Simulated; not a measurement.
# Magnetic state of CeSiPt3 from several starts, part 2 of 3

Wanted: the moments of CeSiPt3 and the energy of each order that was tried.

Plane-wave spin-polarised DFT; first run at PBE with U = 6 eV on Ce f; each input names its own settings.

So far, largest site moment (μB): step 2 (run 1 (ferro +)) 0.984; step 3 (run 2 (antiferro q=(0,1/2,1/2) +−)) 0.981.

In doubt: a part-filled 4f shell, where there is one, can sit in one of many states, so energies may not be the lowest and differences between runs may mislead.

## Step 4: Order 3, typed as antiferro q=(0,0,1/2) +−

Level of this step: PBE with U = 6 eV on Ce f; plane-wave spin-polarised DFT, collinear, default PAW files, self-consistent single point.

A self-consistent run from these starting moments shows which magnetic state they lead to.

The shells start from the occupation matrices of the lowest run so far, in the hope that the orders share one orbital state.

This order needs a doubled cell of 10 atoms.

This run holds the same structure in another cell (b 8.154 → 4.077 Å, c 6.840 → 10.985 Å, α 53.4 → 90.0°).

Input file input.yaml:

```yaml
crystal:
  lattice:
    - [4.07683441, 0.0, 0.0]
    - [0.0, 4.07683441, 0.0]
    - [0.0, 0.0, 10.98514856]
  atoms:
    - { symbol: Ce, position: [0.5, 0.5, 0.36088855], spin: 1.0 }
    - { symbol: Ce, position: [0.5, 0.5, 0.86088855], spin: -1.0 }
    - { symbol: Si, position: [0.0, 0.0, 0.00541056] }
    - { symbol: Si, position: [0.0, 0.0, 0.50541056] }
    - { symbol: Pt, position: [0.5, 0.0, 0.118877205] }
    - { symbol: Pt, position: [0.5, 0.0, 0.618877205] }
    - { symbol: Pt, position: [0.0, 0.5, 0.118877205] }
    - { symbol: Pt, position: [0.0, 0.5, 0.618877205] }
    - { symbol: Pt, position: [0.0, 0.0, 0.296146475] }
    - { symbol: Pt, position: [0.0, 0.0, 0.796146475] }
magnetization:
  spin_polarized: true
kpoints:
  mp_grid: { grid: [10, 10, 4] }
hamiltonian:
  xc: pbe
  hubbard:
    occupation_matrices:
      a0_more:
        matrix:
          - [0.0057, 0.0, 0.0, 0.0, 0.0, 0.0, 0.0]
          - [0.0, 0.0091, 0.0, 0.0, 0.0, 0.0041, 0.0]
          - [0.0, 0.0, 0.0091, 0.0, 0.0, 0.0, -0.0041]
          - [0.0, 0.0, 0.0, 0.9938, 0.0, 0.0, 0.0]
          - [0.0, 0.0, 0.0, 0.0, 0.0067, 0.0, 0.0]
          - [0.0, 0.0041, 0.0, 0.0, 0.0, 0.0113, 0.0]
          - [0.0, 0.0, -0.0041, 0.0, 0.0, 0.0, 0.0113]
      a0_less:
        matrix:
          - [0.0054, 0.0, 0.0, 0.0, 0.0, 0.0, 0.0]
          - [0.0, 0.008, 0.0, 0.0, 0.0, 0.0032, 0.0]
          - [0.0, 0.0, 0.008, 0.0, 0.0, 0.0, -0.0032]
          - [0.0, 0.0, 0.0, 0.0043, 0.0, 0.0, 0.0]
          - [0.0, 0.0, 0.0, 0.0, 0.0064, 0.0, 0.0]
          - [0.0, 0.0032, 0.0, 0.0, 0.0, 0.0096, 0.0]
          - [0.0, 0.0, -0.0032, 0.0, 0.0, 0.0, 0.0096]
    sites:
      - { site: 0, l: f, u_eff: 6.0, starting_ns: [{ spin: up, occupation_matrix: a0_more }, { spin: down, occupation_matrix: a0_less }] }
      - { site: 1, l: f, u_eff: 6.0, starting_ns: [{ spin: up, occupation_matrix: a0_less }, { spin: down, occupation_matrix: a0_more }] }
scf:
  occupations: { method: fermi_dirac, width: 0.15 }
  lower_state_search: "off"
checkpoint:
  write: ground.run
  compress: false
  write_wavefunctions: false
  write_every: 100000
```

On the command line:

```sh
$ dft run input.yaml --threads 4 --pin off --max-ram 8192MiB --backend cpu --events-out ev --progress --plain --runs-dir out
```

Numbers of over 12 decimals in the logs are rounded to 6 here.

The log of the run:

```text
[...]
Crystal: 10 atoms, lattice volume = 182.580 Å³
Basis set: ecut = 420 eV, 3589 PW (Γ)
Bands: 86, of which v1, the nominal top of the filled ones, is band 70 counted from 1 (69 counted from 0)
Symmetry: 8 space group operations
[...]
k-points: 63 of 400 (time reversal used)
[...]
Starting moments: Σ|m| = 2 μB on 2 of 10 sites
[...]
k-point 1 ↑: bands = [... 66 lower, 17.6218, 17.6261, 17.9254, 18.4311, 18.4311, 18.8485, 18.8485, 19.8080, ... 15 higher]
  k-point 2 ↑: bands = [... 66 lower, 17.3897, 17.6218, 17.6261, 18.6948, 18.6948, 18.7219, 18.7219, 19.8112, ... 15 higher]
  k-point 62 ↓: bands = [... 66 lower, 16.1598, 17.4628, 17.4707, 17.7687, 17.7687, 17.7997, 17.7997, 18.8782, ... 15 higher]
Occupation matrices written to <dir>
[key lines of the parts left out:]
SCF converged after 15 iterations (13 of them on 86 bands)
Magnetization: -0.0000 μB (70.0000 up, 70.0000 down)
Free energy (F): -89569.829880 eV
Fermi energy:    17.994885 eV
```

The job ended after 2.3 min (4 threads of Arm Neoverse V2, shared host; peak memory 1.9 GiB).

Site moment by atom:

```csv
atom,site moment (μB)
Ce1,0.981
Ce2,-0.981
Si3,0.002
Si4,-0.002
Pt5,-0.003
Pt6,0.003
Pt7,-0.003
Pt8,0.003
Pt9,-0.006
Pt10,0.006
```

The run ends antiferromagnetic, with moments up to 0.981 μB.

## Step 5: Order 4, typed as antiferro q=(0,1/2,0) +−

To compare like with like, the orbital state of the lowest run so far is carried over.

This order needs a doubled cell of 10 atoms.

This run holds the same structure in another cell (b 4.077 → 8.154 Å, c 10.985 → 5.493 Å).

input.yaml, the sections that differ from step 4:

```yaml
crystal:
  lattice:
    - [4.07683441, 0.0, 0.0]
    - [0.0, 8.15366882, 0.0]
    - [0.0, 0.0, 5.49257428]
  atoms:
    - { symbol: Ce, position: [0.5, 0.25, 0.7217771], spin: 1.0 }
    - { symbol: Ce, position: [0.5, 0.75, 0.7217771], spin: -1.0 }
    - { symbol: Si, position: [0.0, 0.0, 0.01082112] }
    - { symbol: Si, position: [0.0, 0.5, 0.01082112] }
    - { symbol: Pt, position: [0.5, 0.0, 0.23775441] }
    - { symbol: Pt, position: [0.5, 0.5, 0.23775441] }
    - { symbol: Pt, position: [0.0, 0.25, 0.23775441] }
    - { symbol: Pt, position: [0.0, 0.75, 0.23775441] }
    - { symbol: Pt, position: [0.0, 0.0, 0.59229295] }
    - { symbol: Pt, position: [0.0, 0.5, 0.59229295] }
kpoints:
  mp_grid: { grid: [10, 5, 8] }
# magnetization, hamiltonian, scf, checkpoint: as in step 4
```

The log of the run:

```text
[...]
Crystal: 10 atoms, lattice volume = 182.580 Å³
Basis set: ecut = 420 eV, 3589 PW (Γ)
Bands: 86, of which v1, the nominal top of the filled ones, is band 70 counted from 1 (69 counted from 0)
Symmetry: 4 space group operations
[...]
k-points: 90 of 400 (time reversal used)
[...]
Starting moments: Σ|m| = 2 μB on 2 of 10 sites
[...]
k-point 1 ↑: bands = [... 66 lower, 16.6815, 16.8075, 17.6239, 18.4305, 18.4314, 18.5371, 18.6413, 18.7344, ... 15 higher]
  k-point 2 ↑: bands = [... 66 lower, 16.5089, 17.3878, 17.6240, 17.8429, 18.7082, 18.7085, 19.1663, 19.6428, ... 15 higher]
  k-point 89 ↓: bands = [... 66 lower, 16.2301, 16.2367, 16.6223, 16.8765, 17.3364, 18.3266, 19.0585, 19.1247, ... 15 higher]
Occupation matrices written to <dir>
[key lines of the parts left out:]
SCF converged after 15 iterations (13 of them on 86 bands)
Magnetization: 0.0000 μB (70.0000 up, 70.0000 down)
Free energy (F): -89569.829845 eV
Fermi energy:    17.994740 eV
```

It took 1.7 min on 4 threads; peak memory 2.2 GiB; 6.8 min of CPU time.

The run ends antiferromagnetic, with moments up to 0.981 μB.

## Step 6: Run 5 (antiferro q=(1/2,1/2,0) +−)

The shells start from the occupation matrices of the lowest run so far, in the hope that the orders share one orbital state.

The cell is doubled to 10 atoms to hold this order.

This run holds the same structure in another cell (a 4.077 → 8.154 Å, b 8.154 → 5.766 Å, γ 90.0 → 45.0°).

input.yaml, the sections that differ from step 5:

```yaml
crystal:
  lattice:
    - [8.15366882, 0.0, 0.0]
    - [4.07683441, 4.07683441, 0.0]
    - [0.0, 0.0, 5.49257428]
  atoms:
    - { symbol: Ce, position: [0.0, 0.5, 0.7217771], spin: 1.0 }
    - { symbol: Ce, position: [0.5, 0.5, 0.7217771], spin: -1.0 }
    - { symbol: Si, position: [0.0, 0.0, 0.01082112] }
    - { symbol: Si, position: [0.5, 0.0, 0.01082112] }
    - { symbol: Pt, position: [0.25, 0.0, 0.23775441] }
    - { symbol: Pt, position: [0.75, 0.0, 0.23775441] }
    - { symbol: Pt, position: [0.75, 0.5, 0.23775441] }
    - { symbol: Pt, position: [0.25, 0.5, 0.23775441] }
    - { symbol: Pt, position: [0.0, 0.0, 0.59229295] }
    - { symbol: Pt, position: [0.5, 0.0, 0.59229295] }
kpoints:
  mp_grid: { grid: [5, 10, 8] }
# magnetization, hamiltonian, scf, checkpoint: as in step 5
```

The log of the run:

```text
[...]
Crystal: 10 atoms, lattice volume = 182.580 Å³
Basis set: ecut = 420 eV, 3615 PW (Γ)
Bands: 86, of which v1, the nominal top of the filled ones, is band 70 counted from 1 (69 counted from 0)
Symmetry: 8 space group operations
[...]
k-points: 60 of 400 (time reversal used)
[...]
Starting moments: Σ|m| = 2 μB on 2 of 10 sites
[...]
k-point 1 ↑: bands = [... 66 lower, 16.6815, 17.0214, 17.6240, 17.8591, 17.8591, 18.4313, 18.4313, 18.9061, ... 15 higher]
  k-point 2 ↑: bands = [... 66 lower, 17.3877, 17.4669, 17.6240, 17.7842, 17.7842, 18.7071, 18.7071, 18.9040, ... 15 higher]
  k-point 59 ↓: bands = [... 66 lower, 16.1399, 17.2936, 17.3017, 17.9479, 17.9556, 18.9525, 18.9733, 19.3367, ... 15 higher]
Occupation matrices written to <dir>
[key lines of the parts left out:]
SCF converged after 15 iterations (13 of them on 86 bands)
Magnetization: 0.0000 μB (70.0000 up, 70.0000 down)
Free energy (F): -89569.829420 eV
Fermi energy:    17.994652 eV
```

Wall time 60 s (4 threads); peak memory 1.7 GiB; 3.9 min of CPU time.

The run ends antiferromagnetic, with moments up to 0.980 μB, 0.0590 meV an atom above the first run in free energy.

## Step 7: Order 6, typed as antiferro q=(1/2,1/2,1/2) +−

The shells start from the occupation matrices of the lowest run so far, in the hope that the orders share one orbital state.

This order needs a doubled cell of 10 atoms.

This run holds the same structure in another cell (c 5.493 → 6.840 Å, α 90.0 → 65.1°, β 90.0 → 53.4°).

input.yaml, the sections that differ from step 6:

```yaml
crystal:
  lattice:
    - [8.15366882, 0.0, 0.0]
    - [4.07683441, 4.07683441, 0.0]
    - [4.07683441, 0.0, 5.49257428]
  atoms:
    - { symbol: Ce, position: [0.63911145, 0.5, 0.7217771], spin: 1.0 }
    - { symbol: Ce, position: [0.13911145, 0.5, 0.7217771], spin: -1.0 }
    - { symbol: Si, position: [0.99458944, 0.0, 0.01082112] }
    - { symbol: Si, position: [0.49458944, 0.0, 0.01082112] }
    - { symbol: Pt, position: [0.131122795, 0.0, 0.23775441] }
    - { symbol: Pt, position: [0.631122795, 0.0, 0.23775441] }
    - { symbol: Pt, position: [0.631122795, 0.5, 0.23775441] }
    - { symbol: Pt, position: [0.131122795, 0.5, 0.23775441] }
    - { symbol: Pt, position: [0.703853525, 0.0, 0.59229295] }
    - { symbol: Pt, position: [0.203853525, 0.0, 0.59229295] }
kpoints:
  mp_grid: { grid: [9, 9, 9] }
# magnetization, hamiltonian, scf, checkpoint: as in step 6
```

The log of the run:

```text
[...]
Crystal: 10 atoms, lattice volume = 182.580 Å³
Basis set: ecut = 420 eV, 3627 PW (Γ)
Bands: 86, of which v1, the nominal top of the filled ones, is band 70 counted from 1 (69 counted from 0)
Symmetry: 8 space group operations
[...]
k-points: 75 of 729 (time reversal used)
[...]
Starting moments: Σ|m| = 2 μB on 2 of 10 sites
[...]
k-point 1 ↑: bands = [... 66 lower, 16.6149, 17.6217, 17.6217, 17.6236, 18.0317, 18.4019, 18.4019, 18.8950, ... 15 higher]
  k-point 2 ↑: bands = [... 66 lower, 17.2296, 17.5850, 17.6236, 17.7561, 17.7561, 18.6530, 18.6530, 18.9019, ... 15 higher]
  k-point 74 ↓: bands = [... 66 lower, 16.2029, 17.0650, 17.6220, 18.0416, 18.4596, 18.5064, 18.6776, 19.4071, ... 15 higher]
Occupation matrices written to <dir>
[key lines of the parts left out:]
SCF converged after 15 iterations (13 of them on 86 bands)
Magnetization: 0.0000 μB (70.0000 up, 70.0000 down)
Free energy (F): -89569.831229 eV
Fermi energy:    17.992838 eV
```

It took 76 s on 4 threads; peak memory 2 GiB; 5 min of CPU time.

The run ends antiferromagnetic, with moments up to 0.983 μB, 0.122 meV an atom below the first run in free energy.

## Step 8: Order 7, typed as ferro +

An open shell under U can end in several orbital states, so this order is run again from the occupation matrices of the lowest run so far.

Input file input.yaml:

```yaml
crystal:
  lattice:
    - [4.07683441, 0.0, 0.0]
    - [0.0, 4.07683441, 0.0]
    - [0.0, 0.0, 5.49257428]
  atoms:
    - { symbol: Ce, position: [0.5, 0.5, 0.7217771], spin: 1.0 }
    - { symbol: Si, position: [0.0, 0.0, 0.01082112] }
    - { symbol: Pt, position: [0.5, 0.0, 0.23775441] }
    - { symbol: Pt, position: [0.0, 0.5, 0.23775441] }
    - { symbol: Pt, position: [0.0, 0.0, 0.59229295] }
magnetization:
  spin_polarized: true
kpoints:
  mp_grid: { grid: [10, 10, 8] }
hamiltonian:
  xc: pbe
  hubbard:
    occupation_matrices:
      a0_more:
        matrix:
          - [0.0058, 0.0, 0.0, 0.0, 0.0, 0.0, 0.0]
          - [0.0, 0.0091, 0.0, 0.0, 0.0, 0.0041, 0.0]
          - [0.0, 0.0, 0.0091, 0.0, 0.0, 0.0, -0.0041]
          - [0.0, 0.0, 0.0, 0.9936, 0.0, 0.0, 0.0]
          - [0.0, 0.0, 0.0, 0.0, 0.0067, 0.0, 0.0]
          - [0.0, 0.0041, 0.0, 0.0, 0.0, 0.0113, 0.0]
          - [0.0, 0.0, -0.0041, 0.0, 0.0, 0.0, 0.0113]
      a0_less:
        matrix:
          - [0.0053, 0.0, 0.0, 0.0, 0.0, 0.0, 0.0]
          - [0.0, 0.008, 0.0, 0.0, 0.0, 0.0031, 0.0]
          - [0.0, 0.0, 0.008, 0.0, 0.0, 0.0, -0.0031]
          - [0.0, 0.0, 0.0, 0.0044, 0.0, 0.0, 0.0]
          - [0.0, 0.0, 0.0, 0.0, 0.0064, 0.0, 0.0]
          - [0.0, 0.0031, 0.0, 0.0, 0.0, 0.0097, 0.0]
          - [0.0, 0.0, -0.0031, 0.0, 0.0, 0.0, 0.0097]
    sites:
      - { site: 0, l: f, u_eff: 6.0, starting_ns: [{ spin: up, occupation_matrix: a0_more }, { spin: down, occupation_matrix: a0_less }] }
scf:
  occupations: { method: fermi_dirac, width: 0.15 }
  lower_state_search: "off"
checkpoint:
  write: ground.run
  compress: false
  write_wavefunctions: false
  write_every: 100000
```

The log of the run:

```text
[...]
Crystal: 5 atoms, lattice volume = 91.290 Å³
Basis set: ecut = 420 eV, 1811 PW (Γ)
Bands: 43, of which v1, the nominal top of the filled ones, is band 35 counted from 1 (34 counted from 0)
Symmetry: 8 space group operations
[...]
k-points: 105 of 800 (time reversal used)
[...]
Starting moments: Σ|m| = 1 μB on 1 of 5 sites
[...]
k-point 1 ↑: bands = [... 31 lower, 16.0873, 16.4011, 16.6768, 17.6245, 18.4142, 18.4142, 19.8529, 21.1816, ... 6 higher]
  k-point 2 ↑: bands = [... 31 lower, 16.0215, 16.2969, 17.3821, 17.6246, 18.6811, 18.6811, 19.8205, 21.1536, ... 6 higher]
  k-point 104 ↓: bands = [... 31 lower, 16.0681, 16.2095, 17.5657, 17.5657, 18.2521, 18.9211, 18.9211, 21.9151, ... 6 higher]
Occupation matrices written to <dir>
[key lines of the parts left out:]
SCF converged after 15 iterations (13 of them on 43 bands)
Magnetization: 1.0467 μB (35.5233 up, 34.4767 down)
Free energy (F): -44784.915005 eV
Fermi energy:    17.994981 eV
```

The job ended after 46 s (4 threads; peak memory 0.98 GiB).

The run ends ferromagnetic, with moments up to 0.984 μB.

It ends on the same state as the earlier run of this order.

## Step 9: Start 8: antiferro q=(0,0,1/2) +−

The same order again, its shells started from the orbital state of the lowest run.

Edit input.yaml of step 8 so:

```diff
@@ -4,9 +4,14 @@
     - [0.0, 4.07683441, 0.0]
-    - [0.0, 0.0, 5.49257428]
+    - [0.0, 0.0, 10.98514856]
   atoms:
-    - { symbol: Ce, position: [0.5, 0.5, 0.7217771], spin: 1.0 }
-    - { symbol: Si, position: [0.0, 0.0, 0.01082112] }
-    - { symbol: Pt, position: [0.5, 0.0, 0.23775441] }
-    - { symbol: Pt, position: [0.0, 0.5, 0.23775441] }
-    - { symbol: Pt, position: [0.0, 0.0, 0.59229295] }
+    - { symbol: Ce, position: [0.5, 0.5, 0.36088855], spin: 1.0 }
+    - { symbol: Ce, position: [0.5, 0.5, 0.86088855], spin: -1.0 }
+    - { symbol: Si, position: [0.0, 0.0, 0.00541056] }
+    - { symbol: Si, position: [0.0, 0.0, 0.50541056] }
+    - { symbol: Pt, position: [0.5, 0.0, 0.118877205] }
+    - { symbol: Pt, position: [0.5, 0.0, 0.618877205] }
+    - { symbol: Pt, position: [0.0, 0.5, 0.118877205] }
+    - { symbol: Pt, position: [0.0, 0.5, 0.618877205] }
+    - { symbol: Pt, position: [0.0, 0.0, 0.296146475] }
+    - { symbol: Pt, position: [0.0, 0.0, 0.796146475] }
 magnetization:
@@ -14,3 +19,3 @@
 kpoints:
-  mp_grid: { grid: [10, 10, 8] }
+  mp_grid: { grid: [10, 10, 4] }
 hamiltonian:
@@ -39,2 +44,3 @@
       - { site: 0, l: f, u_eff: 6.0, starting_ns: [{ spin: up, occupation_matrix: a0_more }, { spin: down, occupation_matrix: a0_less }] }
+      - { site: 1, l: f, u_eff: 6.0, starting_ns: [{ spin: up, occupation_matrix: a0_less }, { spin: down, occupation_matrix: a0_more }] }
 scf:
```

The log of the run:

```text
[...]
Crystal: 10 atoms, lattice volume = 182.580 Å³
Basis set: ecut = 420 eV, 3589 PW (Γ)
Bands: 86, of which v1, the nominal top of the filled ones, is band 70 counted from 1 (69 counted from 0)
Symmetry: 8 space group operations
[...]
k-points: 63 of 400 (time reversal used)
[...]
Starting moments: Σ|m| = 2 μB on 2 of 10 sites
[...]
k-point 1 ↑: bands = [... 66 lower, 17.6218, 17.6261, 17.9254, 18.4311, 18.4311, 18.8485, 18.8485, 19.8080, ... 15 higher]
  k-point 2 ↑: bands = [... 66 lower, 17.3897, 17.6218, 17.6261, 18.6948, 18.6948, 18.7219, 18.7219, 19.8112, ... 15 higher]
  k-point 62 ↓: bands = [... 66 lower, 16.1598, 17.4628, 17.4707, 17.7687, 17.7687, 17.7997, 17.7997, 18.8782, ... 15 higher]
Occupation matrices written to <dir>
[key lines of the parts left out:]
SCF converged after 15 iterations (13 of them on 86 bands)
Magnetization: -0.0000 μB (70.0000 up, 70.0000 down)
Free energy (F): -89569.829880 eV
Fermi energy:    17.994885 eV
```

Run time: 2.3 min. Hardware: 4 threads; peak memory 1.9 GiB.

The run ends antiferromagnetic, with moments up to 0.981 μB.

It ends on the same state as the earlier run of this order.

## Step 10: Order 9, typed as antiferro q=(0,1/2,0) +−

An open shell under U can end in several orbital states, so this order is run again from the occupation matrices of the lowest run so far.

input.yaml, the sections that differ from step 9:

```yaml
crystal:
  lattice:
    - [4.07683441, 0.0, 0.0]
    - [0.0, 8.15366882, 0.0]
    - [0.0, 0.0, 5.49257428]
  atoms:
    - { symbol: Ce, position: [0.5, 0.25, 0.7217771], spin: 1.0 }
    - { symbol: Ce, position: [0.5, 0.75, 0.7217771], spin: -1.0 }
    - { symbol: Si, position: [0.0, 0.0, 0.01082112] }
    - { symbol: Si, position: [0.0, 0.5, 0.01082112] }
    - { symbol: Pt, position: [0.5, 0.0, 0.23775441] }
    - { symbol: Pt, position: [0.5, 0.5, 0.23775441] }
    - { symbol: Pt, position: [0.0, 0.25, 0.23775441] }
    - { symbol: Pt, position: [0.0, 0.75, 0.23775441] }
    - { symbol: Pt, position: [0.0, 0.0, 0.59229295] }
    - { symbol: Pt, position: [0.0, 0.5, 0.59229295] }
kpoints:
  mp_grid: { grid: [10, 5, 8] }
# magnetization, hamiltonian, scf, checkpoint: as in step 9
```

The log of the run:

```text
[...]
Crystal: 10 atoms, lattice volume = 182.580 Å³
Basis set: ecut = 420 eV, 3589 PW (Γ)
Bands: 86, of which v1, the nominal top of the filled ones, is band 70 counted from 1 (69 counted from 0)
Symmetry: 4 space group operations
[...]
k-points: 90 of 400 (time reversal used)
[...]
Starting moments: Σ|m| = 2 μB on 2 of 10 sites
[...]
k-point 1 ↑: bands = [... 66 lower, 16.6815, 16.8075, 17.6239, 18.4305, 18.4314, 18.5371, 18.6413, 18.7344, ... 15 higher]
  k-point 2 ↑: bands = [... 66 lower, 16.5089, 17.3878, 17.6240, 17.8429, 18.7082, 18.7085, 19.1663, 19.6428, ... 15 higher]
  k-point 89 ↓: bands = [... 66 lower, 16.2301, 16.2367, 16.6223, 16.8765, 17.3364, 18.3266, 19.0585, 19.1247, ... 15 higher]
Occupation matrices written to <dir>
[key lines of the parts left out:]
SCF converged after 15 iterations (13 of them on 86 bands)
Magnetization: 0.0000 μB (70.0000 up, 70.0000 down)
Free energy (F): -89569.829845 eV
Fermi energy:    17.994740 eV
```

Elapsed: 1.7 min, on 4 threads; peak memory 2.3 GiB.

The run ends antiferromagnetic, with moments up to 0.981 μB.

It ends on the same state as the earlier run of this order.

(Continued in part 3 of 3.)

[Logs and program files are shortened in this print: banners, set-up blocks, solver, clock and traceback lines can be left out without a mark of their own.]

[Logs are printed without paths, hosts, clocks, repeated set-up lines and the standing remarks that a program may print on its own settings, such as how far it seeks lower states.]

[Hosts, paths, dates, database ids (printed as entryN), source tags and the programs' standing remarks are cut or masked in the printed files.]

[Where a cell is said to come from a database of computed structures, the database is the Materials Project.]
